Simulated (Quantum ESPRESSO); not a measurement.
# How biaxial strain moves the moments of NaFeO2

Aim: follow moments and order energies of NaFeO2 with biaxial strain.

Program: Quantum ESPRESSO 7.5. Level of theory: PBE with U = 4.5 eV on Fe d (ortho-atomic projectors); plane waves with GBRV 1.5 PBE potentials, no spin-orbit coupling. Results are calculated unless marked as measured.

Report form: the programs' logs are mostly left out.

## Step 1: The starting structure

The structure is trigonal, space group R-3m (No. 166). Conventional cell: a = 3.018 Å, b = 3.018 Å, c = 16.011 Å, α = 90.00°, β = 90.00°, γ = 120.00°. Nearest to Na lie 6 O at 2.35 Å. Nearest to Fe lie 6 O at 2.06 Å. Nearest to O lie 3 Fe at 2.06 Å and 3 Na at 2.35 Å. Farther neighbours and most contacts between anions are not listed.

The cell comes from Materials Project 2023-11-01, a database of computed structures, and need not be the stable phase.

## Step 2: Biaxial 0.96, ferro +

Lengths in the Cartesian xy plane scale by the factor; z is kept. Atoms keep their fractional places. Seeded atoms are those given a starting moment.

Contents of pw.in:

```
&CONTROL
  calculation = 'scf'
  prefix = 'pwscf'
  outdir = './tmp'
  pseudo_dir = './pseudo'
  disk_io = 'nowf'
  tprnfor = .true.
  tstress = .true.
/
&SYSTEM
  ibrav = 0
  celldm(1) = 8
  nat = 4
  ntyp = 3
  ecutwfc = 40
  ecutrho = 280
  nbnd = 29
  occupations = 'smearing'
  smearing = 'fd'
  degauss = 0.00367493
  nspin = 2
  starting_magnetization(1) = 0
  starting_magnetization(2) = 0.25
  starting_magnetization(3) = 0
/
&ELECTRONS
  conv_thr = 8d-09
  electron_maxstep = 150
  mixing_beta = 0.3
/
ATOMIC_SPECIES
Na     22.9898 na_pbe_v1.5.uspp.F.UPF
Fe     55.8450 fe_pbe_v1.5.uspp.F.UPF
O      15.9990 o_pbe_v1.2.uspp.F.UPF
CELL_PARAMETERS alat
   0.3421922857250    0.1975648082692    1.2606964659090
  -0.3421922857250    0.1975648082692    1.2606964659090
   0.0000000000000   -0.3951296165361    1.2606964659090
ATOMIC_POSITIONS crystal
Na      0.0000000000    0.0000000000    0.0000000000
Fe      0.5000000000    0.5000000000    0.5000000000
O       0.7651388400    0.7651388400    0.7651388400
O       0.2348611600    0.2348611600    0.2348611600
K_POINTS automatic
8 8 8 0 0 0
HUBBARD {ortho-atomic}
U Fe-3d 4.5000
```

Started as:

```
$ OMP_NUM_THREADS=1 mpirun -n 4 pw.x -nk 4 -in pw.in > pw.out
```

It took 83 s on 4 MPI ranks of Intel Xeon at 2.70GHz, shared host; peak memory 0.47 GiB; 5.5 min of CPU time.

Spin moment in the atom's sphere by atom:

```
atom  spin moment in the atom's sphere (μB)
 Na1                                   0.01
 Fe2                                   3.96
  O3                                   0.31
  O4                                   0.31
```

Read from the output:

```
smearing term TS       : 2.38e-8 eV
pressure               : 25.03 GPa
magnetization          : 5 μB
absolute magnetization : 5.003 μB
final state            : ferromagnetic
```

## Step 3: Biaxial 0.96, antiferro q=(1/2,1/2,1/2) +-

The wavevector q is in fractions of the reciprocal vectors of the crystal's primitive cell, as the cells of these inputs are built from it; moments change sign between cells as cos(2π q·R).

Contents of pw.in:

```
&CONTROL
  calculation = 'scf'
  prefix = 'pwscf'
  outdir = './tmp'
  pseudo_dir = './pseudo'
  disk_io = 'nowf'
  tprnfor = .true.
  tstress = .true.
/
&SYSTEM
  ibrav = 0
  celldm(1) = 8
  nat = 8
  ntyp = 4
  ecutwfc = 40
  ecutrho = 280
  nbnd = 49
  occupations = 'smearing'
  smearing = 'fd'
  degauss = 0.00367493
  nspin = 2
  starting_magnetization(1) = 0
  starting_magnetization(2) = 0.25
  starting_magnetization(3) = -0.25
  starting_magnetization(4) = 0
/
&ELECTRONS
  conv_thr = 1.6d-08
  electron_maxstep = 150
  mixing_beta = 0.3
/
ATOMIC_SPECIES
Na     22.9898 na_pbe_v1.5.uspp.F.UPF
Fe1    55.8450 fe_pbe_v1.5.uspp.F.UPF
Fe2    55.8450 fe_pbe_v1.5.uspp.F.UPF
O      15.9990 o_pbe_v1.2.uspp.F.UPF
CELL_PARAMETERS alat
   0.6843845714477    0.3951296165361    2.5213929318180
   0.0000000000000    0.3951296165361    2.5213929318180
   0.3421922857250   -0.1975648082692    2.5213929318180
ATOMIC_POSITIONS crystal
Na      0.0000000000    0.0000000000    0.0000000000
Na      0.5000000000    0.0000000000    0.0000000000
Fe1     0.7500000000    0.5000000000    0.5000000000
Fe2     0.2500000000    0.5000000000    0.5000000000
O       0.6174305800    0.7651388400    0.7651388400
O       0.1174305800    0.7651388400    0.7651388400
O       0.8825694200    0.2348611600    0.2348611600
O       0.3825694200    0.2348611600    0.2348611600
K_POINTS automatic
4 8 8 0 0 0
HUBBARD {ortho-atomic}
U Fe1-3d 4.5000
U Fe2-3d 4.5000
```

Wall time 11 min (4 MPI ranks); peak memory 2.5 GiB; 44 min of CPU time.

Spin moment in the atom's sphere by atom:

```
atom  spin moment in the atom's sphere (μB)
 Na1                                   0.00
 Na2                                   0.00
 Fe3                                   3.96
 Fe4                                  -3.96
  O5                                  -0.31
  O6                                   0.31
  O7                                  -0.31
  O8                                   0.31
```

This step gave:

- smearing term TS: 3.79e-8 eV
- pressure: 25.06 GPa
- magnetization: 0 μB
- absolute magnetization: 9.978 μB
- final state: antiferromagnetic

## Step 4: Biaxial 0.96, no spin polarisation

Contents of pw.in:

```
&CONTROL
  calculation = 'scf'
  prefix = 'pwscf'
  outdir = './tmp'
  pseudo_dir = './pseudo'
  disk_io = 'nowf'
  tprnfor = .true.
  tstress = .true.
/
&SYSTEM
  ibrav = 0
  celldm(1) = 8
  nat = 4
  ntyp = 3
  ecutwfc = 40
  ecutrho = 280
  nbnd = 27
  occupations = 'smearing'
  smearing = 'fd'
  degauss = 0.00367493
/
&ELECTRONS
  conv_thr = 8d-09
  electron_maxstep = 150
  mixing_beta = 0.3
/
ATOMIC_SPECIES
Na     22.9898 na_pbe_v1.5.uspp.F.UPF
Fe     55.8450 fe_pbe_v1.5.uspp.F.UPF
O      15.9990 o_pbe_v1.2.uspp.F.UPF
CELL_PARAMETERS alat
   0.3421922857250    0.1975648082692    1.2606964659090
  -0.3421922857250    0.1975648082692    1.2606964659090
   0.0000000000000   -0.3951296165361    1.2606964659090
ATOMIC_POSITIONS crystal
Na      0.0000000000    0.0000000000    0.0000000000
Fe      0.5000000000    0.5000000000    0.5000000000
O       0.7651388400    0.7651388400    0.7651388400
O       0.2348611600    0.2348611600    0.2348611600
K_POINTS automatic
8 8 8 0 0 0
HUBBARD {ortho-atomic}
U Fe-3d 4.5000
```

Wall time 58 s (4 MPI ranks); peak memory 0.39 GiB.

Numbers from this step:

* smearing term TS: 0.02707 eV
* pressure: -0.6081 GPa
* final state: non-magnetic (no spin polarisation)

## Step 5: Biaxial 1.04, ferro +

pw.in: that of step 4 with these lines changed.

```diff
@@ -16,3 +16,3 @@
   ecutrho = 280
-  nbnd = 27
+  nbnd = 29
   occupations = 'smearing'
@@ -20,2 +20,6 @@
   degauss = 0.00367493
+  nspin = 2
+  starting_magnetization(1) = 0
+  starting_magnetization(2) = 0.25
+  starting_magnetization(3) = 0
 /
@@ -31,5 +35,5 @@
 CELL_PARAMETERS alat
-   0.3421922857250    0.1975648082692    1.2606964659090
-  -0.3421922857250    0.1975648082692    1.2606964659090
-   0.0000000000000   -0.3951296165361    1.2606964659090
+   0.3707083095335    0.2140285422897    1.2606964659090
+  -0.3707083095335    0.2140285422897    1.2606964659090
+   0.0000000000000   -0.4280570845818    1.2606964659090
 ATOMIC_POSITIONS crystal
```

It took 84 s on 4 MPI ranks; peak memory 0.5 GiB; 5.6 min of CPU time.

Numbers from this step:

* smearing term TS: 9.47e-10 eV
* pressure: -3.978 GPa
* magnetization: 5 μB
* absolute magnetization: 5.005 μB
* final state: ferromagnetic
* largest moment: 4.046 μB

## Step 6: What a mistake does

As a test, an input with a fault in it is run.

pw.in: that of step 5 with these lines changed.

```diff
@@ -11,3 +11,2 @@
   ibrav = 0
-  celldm(1) = 8
   nat = 4
@@ -19,3 +18,3 @@
   smearing = 'fd'
-  degauss = 0.00367493
+  degaus = 0.00367493
   nspin = 2
@@ -27,3 +26,3 @@
   conv_thr = 8d-09
-  electron_maxstep = 150
+  electron_maxstep = 75
   mixing_beta = 0.3
@@ -34,6 +33,6 @@
 O      15.9990 o_pbe_v1.2.uspp.F.UPF
-CELL_PARAMETERS alat
-   0.3707083095335    0.2140285422897    1.2606964659090
-  -0.3707083095335    0.2140285422897    1.2606964659090
-   0.0000000000000   -0.4280570845818    1.2606964659090
+CELL_PARAMETERS angstrom
+   1.5090029946    0.8712232851    5.3370547170
+  -1.5090029946    0.8712232851    5.3370547170
+   0.0000000000   -1.7424465702    5.3370547170
 ATOMIC_POSITIONS crystal
```

Elapsed: 0.89 s, on 4 MPI ranks; peak memory 0.05 GiB.

The program refused the input before any cycle.

The program's message: “read_namelists (1): bad line in namelist &system: " degaus = 0.00367493" (error could be in the previous line)”

A key was misspelt on purpose.

## Step 7: All points

The runs not shown differ from these in the moved quantity alone.

States, by row:

```
biaxial        ferro +  antiferro q=(1/2,1/2,1/2) +-  no spin polarisation
   0.96  ferromagnetic             antiferromagnetic          non-magnetic
   0.98  ferromagnetic             antiferromagnetic          non-magnetic
      1  ferromagnetic             antiferromagnetic          non-magnetic
   1.02  ferromagnetic             antiferromagnetic          non-magnetic
   1.04  ferromagnetic             antiferromagnetic          non-magnetic
```

Largest site moment against biaxial:

```
biaxial (factor)  ferro + (μB)  antiferro q=(1/2,1/2,1/2) +- (μB)
          0.9600          3.96                               3.96
          0.9800          3.99                               3.99
          1.0000          4.01                               4.01
          1.0200          4.03                               4.03
          1.0400          4.05                               4.05
```

The energy less that of the parallel start by biaxial; values in meV a seeded atom:

```
biaxial (factor)  antiferro q=(1/2,1/2,1/2) +-  no spin polarisation
          0.9600                         -2.26                  1969
          0.9800                         -2.02                  2209
          1.0000                         -1.84                  2424
          1.0200                         -1.70                  2615
          1.0400                         -1.59                  2785
```

Energy over the lowest against biaxial; values in meV an atom:

```
biaxial (factor)  ferro +  antiferro q=(1/2,1/2,1/2) +-  no spin polarisation
          0.9600      104                           103                   596
          0.9800     44.9                          44.4                   597
          1.0000     11.5                          11.1                   617
          1.0200    0.424                             0                   654
          1.0400     8.55                          8.15                   705
```

## Step 8: What came out

```json
{"moment, parallel start": "3.96 to 4.05 μB", "states met from these starts": "antiferromagnetic and ferromagnetic"}
```

The moment of the parallel start goes from 3.96 μB at 0.96 to 4.05 μB at 1.04. The net moment of the cell goes from 5 to 5 μB. The radius of the spheres follows the nearest distance, so part of the change of the site moments is the spheres'. The largest moment of the start antiferro q=(1/2,1/2,1/2) +- lies between 3.96 and 4.05 μB. The start antiferro q=(1/2,1/2,1/2) +- lies under the parallel one at every finished point, by 1.59 to 2.26 meV a seeded atom.

[Logs and program files are shortened in this print: banners, set-up blocks, solver, clock and traceback lines can be left out without a mark of their own.]

[Logs are printed without paths, hosts, clocks, repeated set-up lines and the standing remarks that a program may print on its own settings, such as how far it seeks lower states.]

[Hosts, paths, dates, database ids (printed as entryN), source tags and the programs' standing remarks are cut or masked in the printed files.]

[Where a cell is said to come from a database of computed structures, the database is the Materials Project.]
